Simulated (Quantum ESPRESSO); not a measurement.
# CeMg: which magnetic order is lowest

Aim: find out which collinear order of CeMg costs least.

Program: Quantum ESPRESSO 7.5. Level of theory: PBE with U = 6 eV on Ce f (atomic projectors); plane waves with SSSP 1.3 efficiency PBE potentials, no spin-orbit coupling. Results are calculated unless marked as measured.

Most raw output is cut from this account.

## (1) The structure

Symmetry: Pm-3m, No. 221, cubic system. The conventional cell has a = 3.898 Å, b = 3.898 Å, c = 3.898 Å, α = 90.00°, β = 90.00°, γ = 90.00°. Ce has 8 Mg at 3.38 Å nearest. Nearest to Mg lie 8 Ce at 3.38 Å. Farther neighbours are not listed.

Coordinates:

```cif
data_structure
_symmetry_space_group_name_H-M 'Pm-3m'
_symmetry_Int_Tables_number 221
_cell_length_a 3.8980
_cell_length_b 3.8980
_cell_length_c 3.8980
_cell_angle_alpha 90.000
_cell_angle_beta 90.000
_cell_angle_gamma 90.000
_cell_volume 59.23
loop_
_atom_site_label
_atom_site_type_symbol
_atom_site_symmetry_multiplicity
_atom_site_Wyckoff_symbol
_atom_site_fract_x
_atom_site_fract_y
_atom_site_fract_z
_atom_site_occupancy
Ce1 Ce 1 b 0.50000 0.50000 0.50000 1
Mg1 Mg 1 a 0.00000 0.00000 0.00000 1
```

The cell comes from the Crystallography Open Database.

## (2) Run 1 (ferro +)

The signs are those of the starting moments on the seeded atoms, the atoms that are given a moment.

Contents of pw.in:

```
&CONTROL
  calculation = 'scf'
  prefix = 'pwscf'
  outdir = './tmp'
  pseudo_dir = './pseudo'
  disk_io = 'nowf'
/
&SYSTEM
  ibrav = 0
  nat = 2
  ntyp = 2
  ecutwfc = 50
  ecutrho = 400
  nbnd = 14
  occupations = 'smearing'
  smearing = 'fd'
  degauss = 0.00734986
  nspin = 2
  starting_magnetization(1) = 0.0833
  starting_magnetization(2) = 0
/
&ELECTRONS
  conv_thr = 4d-09
  electron_maxstep = 150
  mixing_beta = 0.3
/
ATOMIC_SPECIES
Ce    140.1160 Ce.paw.z_12.atompaw.wentzcovitch.v1.2.upf
Mg     24.3050 Mg.pbe-n-kjpaw_psl.0.3.0.UPF
CELL_PARAMETERS angstrom
   3.8980000000    0.0000000000    0.0000000000
   0.0000000000    3.8980000000    0.0000000000
   0.0000000000    0.0000000000    3.8980000000
ATOMIC_POSITIONS crystal
Ce      0.5000000000    0.5000000000    0.5000000000
Mg      0.0000000000    0.0000000000    0.0000000000
K_POINTS automatic
8 8 8 0 0 0
HUBBARD {atomic}
U Ce-4f 6.0000
```

Started as:

```sh
$ OMP_NUM_THREADS=1 mpirun -n 2 pw.x -nk 2 -in pw.in > pw.out
```

The job ended after 78 s (2 MPI ranks of AMD EPYC 9R45, shared host; peak memory 0.73 GiB).

Spin moment in the atom's sphere by atom:

```tsv
atom	spin moment in the atom's sphere (μB)
Ce1	0.665
Mg2	0.010
```

Numbers from this step:

```yaml
smearing_term_ts: 0.2485 eV
magnetization: 0.753 μB
absolute_magnetization: 0.753 μB
final_state: ferromagnetic
```

## (3) Run 2, typed as antiferro q=(0,1/2,1/2) +−

The cell is doubled to 4 atoms to hold this order. The wavevector q is in fractions of the reciprocal vectors of the crystal's primitive cell, as the cells of these inputs are built from it; moments change sign between cells as cos(2π q·R).

Contents of pw.in:

```
&CONTROL
  calculation = 'scf'
  prefix = 'pwscf'
  outdir = './tmp'
  pseudo_dir = './pseudo'
  disk_io = 'nowf'
/
&SYSTEM
  ibrav = 0
  nat = 4
  ntyp = 3
  ecutwfc = 50
  ecutrho = 400
  nbnd = 22
  occupations = 'smearing'
  smearing = 'fd'
  degauss = 0.00734986
  nspin = 2
  starting_magnetization(1) = 0.0833
  starting_magnetization(2) = -0.0833
  starting_magnetization(3) = 0
/
&ELECTRONS
  conv_thr = 8d-09
  electron_maxstep = 150
  mixing_beta = 0.3
/
ATOMIC_SPECIES
Ce1   140.1160 Ce.paw.z_12.atompaw.wentzcovitch.v1.2.upf
Ce2   140.1160 Ce.paw.z_12.atompaw.wentzcovitch.v1.2.upf
Mg     24.3050 Mg.pbe-n-kjpaw_psl.0.3.0.UPF
CELL_PARAMETERS angstrom
   3.8980000000    0.0000000000    0.0000000000
   0.0000000000    7.7960000000    0.0000000000
   0.0000000000    3.8980000000    3.8980000000
ATOMIC_POSITIONS crystal
Ce1     0.5000000000    0.0000000000    0.5000000000
Ce2     0.5000000000    0.5000000000    0.5000000000
Mg      0.0000000000    0.0000000000    0.0000000000
Mg      0.0000000000    0.5000000000    0.0000000000
K_POINTS automatic
8 4 8 0 0 0
HUBBARD {atomic}
U Ce1-4f 6.0000
U Ce2-4f 6.0000
```

It took 11 min on 2 MPI ranks; peak memory 1.5 GiB.

Spin moment in the atom's sphere by atom:

```tsv
atom	spin moment in the atom's sphere (μB)
Ce1	-1.15
Ce2	1.09
Mg3	-0.01
Mg4	-0.01
```

Read from the output:

| Quantity | Value |
| --- | --- |
| smearing term TS | 0.2268 eV |
| magnetization | -0.106 μB |
| absolute magnetization | 2.612 μB |
| final state | antiferromagnetic |

## (4) Run 3, typed as antiferro q=(0,0,1/2) +−

This order needs a doubled cell of 4 atoms.

Edit pw.in of step 3 so:

```diff
@@ -33,11 +33,11 @@
    3.8980000000    0.0000000000    0.0000000000
-   0.0000000000    7.7960000000    0.0000000000
-   0.0000000000    3.8980000000    3.8980000000
+   0.0000000000    3.8980000000    0.0000000000
+   0.0000000000    0.0000000000    7.7960000000
 ATOMIC_POSITIONS crystal
-Ce1     0.5000000000    0.0000000000    0.5000000000
-Ce2     0.5000000000    0.5000000000    0.5000000000
+Ce1     0.5000000000    0.5000000000    0.2500000000
+Ce2     0.5000000000    0.5000000000    0.7500000000
 Mg      0.0000000000    0.0000000000    0.0000000000
-Mg      0.0000000000    0.5000000000    0.0000000000
+Mg      0.0000000000    0.0000000000    0.5000000000
 K_POINTS automatic
-8 4 8 0 0 0
+8 8 4 0 0 0
 HUBBARD {atomic}
```

Wall time 20 min (2 MPI ranks); peak memory 1.5 GiB.

Residual by cycle:

cycle, log10 residual and a bar from the least value:
```
        1        1.0 ###########################
       15        2.0 ##############################
       28        0.3 ########################
       42       -0.9 ####################
       55       -0.8 ####################
       69       -1.5 ##################
       82       -1.2 ###################
       96       -2.1 ################
      109       -2.8 #############
      123       -4.4 ########
      136       -5.2 #####
      150       -6.6
```

The run stopped without converging, so none of its numbers is a property of the system.

After 150 cycles the residual stands at 2.7e-7, against 0.025 at cycle 76 and a least value of 1.4e-7. The cap of 150 cycles in the input ended the loop.

## (5) Run 4, typed as antiferro q=(1/2,1/2,1/2) +−

The cell is doubled to 4 atoms to hold this order.

Edit pw.in of step 4 so:

```diff
@@ -32,12 +32,12 @@
 CELL_PARAMETERS angstrom
-   3.8980000000    0.0000000000    0.0000000000
-   0.0000000000    3.8980000000    0.0000000000
-   0.0000000000    0.0000000000    7.7960000000
+   7.7960000000    0.0000000000    0.0000000000
+   3.8980000000    3.8980000000    0.0000000000
+   3.8980000000    0.0000000000    3.8980000000
 ATOMIC_POSITIONS crystal
-Ce1     0.5000000000    0.5000000000    0.2500000000
-Ce2     0.5000000000    0.5000000000    0.7500000000
+Ce1     0.7500000000    0.5000000000    0.5000000000
+Ce2     0.2500000000    0.5000000000    0.5000000000
 Mg      0.0000000000    0.0000000000    0.0000000000
-Mg      0.0000000000    0.0000000000    0.5000000000
+Mg      0.5000000000    0.0000000000    0.0000000000
 K_POINTS automatic
-8 8 4 0 0 0
+4 8 8 0 0 0
 HUBBARD {atomic}
```

Elapsed: 8.9 min, on 2 MPI ranks; peak memory 1.4 GiB.

This step gave:

```
smearing term TS       : 0.4089 eV
magnetization          : 1.339 μB
absolute magnetization : 1.403 μB
final state            : ferromagnetic
largest moment         : 0.8715 μB
```

The typed signs were not kept.

## (6) Run 5, typed as no spin polarisation

Contents of pw.in:

```
&CONTROL
  calculation = 'scf'
  prefix = 'pwscf'
  outdir = './tmp'
  pseudo_dir = './pseudo'
  disk_io = 'nowf'
/
&SYSTEM
  ibrav = 0
  nat = 2
  ntyp = 2
  ecutwfc = 50
  ecutrho = 400
  nbnd = 13
  occupations = 'smearing'
  smearing = 'fd'
  degauss = 0.00734986
/
&ELECTRONS
  conv_thr = 4d-09
  electron_maxstep = 150
  mixing_beta = 0.3
/
ATOMIC_SPECIES
Ce    140.1160 Ce.paw.z_12.atompaw.wentzcovitch.v1.2.upf
Mg     24.3050 Mg.pbe-n-kjpaw_psl.0.3.0.UPF
CELL_PARAMETERS angstrom
   3.8980000000    0.0000000000    0.0000000000
   0.0000000000    3.8980000000    0.0000000000
   0.0000000000    0.0000000000    3.8980000000
ATOMIC_POSITIONS crystal
Ce      0.5000000000    0.5000000000    0.5000000000
Mg      0.0000000000    0.0000000000    0.0000000000
K_POINTS automatic
8 8 8 0 0 0
HUBBARD {atomic}
U Ce-4f 6.0000
```

Run time: 53 s. Hardware: 2 MPI ranks; peak memory 0.68 GiB; 1.8 min of CPU time.

Read from the output:

```
smearing term TS : 0.2105 eV
final state      : non-magnetic (no spin polarisation)
```

## (7) Energies of the orders

An order is kept where moments of 0.15 μB or more survive with the typed signs; meshes match where a doubled cell samples the same k points as the first cell.

Orders:

```tsv
start	final state	typed order kept	energy over the lowest (meV a seeded atom)	largest site moment (μB)	net moment (μB a cell of the first run)	mesh matched	CPU time (s)
ferro +	ferromagnetic	yes	1244	0.6653	0.7533	yes	155
antiferro q=(0,1/2,1/2) +-	antiferromagnetic	yes	0	1.148	0.05307	yes	1356
antiferro q=(1/2,1/2,1/2) +-	ferromagnetic	no	1044	0.8715	0.6696	yes	1068
no spin polarisation	non-magnetic	-	1253	0	0	yes	105.8
```

## (8) Fillings of the first corrected shells

```tsv
start	type	spin	occupation numbers
ferro +	Ce	up	0.094 0.095 0.095 0.095 0.096 0.096 0.096
ferro +	Ce	down	0.001 0.002 0.002 0.002 0.008 0.008 0.008
antiferro q=(0,1/2,1/2) +-	Ce1	up	0.001 0.001 0.001 0.001 0.003 0.003 0.004
antiferro q=(0,1/2,1/2) +-	Ce1	down	0.001 0.001 0.003 0.003 0.004 0.550 0.550
antiferro q=(0,1/2,1/2) +-	Ce2	up	0.001 0.002 0.002 0.004 0.004 0.004 0.997
antiferro q=(0,1/2,1/2) +-	Ce2	down	0.001 0.001 0.002 0.002 0.004 0.004 0.004
antiferro q=(1/2,1/2,1/2) +-	Ce1	up	0.001 0.002 0.002 0.002 0.297 0.297 0.297
antiferro q=(1/2,1/2,1/2) +-	Ce1	down	0.001 0.002 0.002 0.002 0.004 0.004 0.004
antiferro q=(1/2,1/2,1/2) +-	Ce2	up	0.001 0.002 0.002 0.002 0.178 0.178 0.178
antiferro q=(1/2,1/2,1/2) +-	Ce2	down	0.002 0.002 0.002 0.006 0.006 0.006 0.208
```

## (9) Outcome

```yaml
moments_largest_by_run: 0.665, 1.15, 0.871, 0 μB
spread_of_the_energies_of_the_runs_with_moments: 1244 meV a seeded atom
```

Under a U these runs seem to end in unlike orbital states: the fillings of their corrected shells differ, or their energies lie too far apart for exchange alone. The differences are then no exchange energies, and the ranking says little of the magnetic order. Seeding all runs from one set of occupation matrices is the usual remedy. Open 4f shells have many stationary orbital fillings, so the state need not be the lowest, and spin-only moments miss the orbital part. Energies are free energies at an electronic temperature of 1160 K, which lowers moments and differences where the moments are itinerant. Degenerate orbitals of a corrected shell are partly filled. Whether a state of lower symmetry lies under this one was not tested; under a U it often does.

[Logs and program files are shortened in this print: banners, set-up blocks, solver, clock and traceback lines can be left out without a mark of their own.]

[Logs are printed without paths, hosts, clocks, repeated set-up lines and the standing remarks that a program may print on its own settings, such as how far it seeks lower states.]

[Hosts, paths, dates, database ids (printed as entryN), source tags and the programs' standing remarks are cut or masked in the printed files.]

[Where a cell is said to come from a database of computed structures, the database is the Materials Project.]
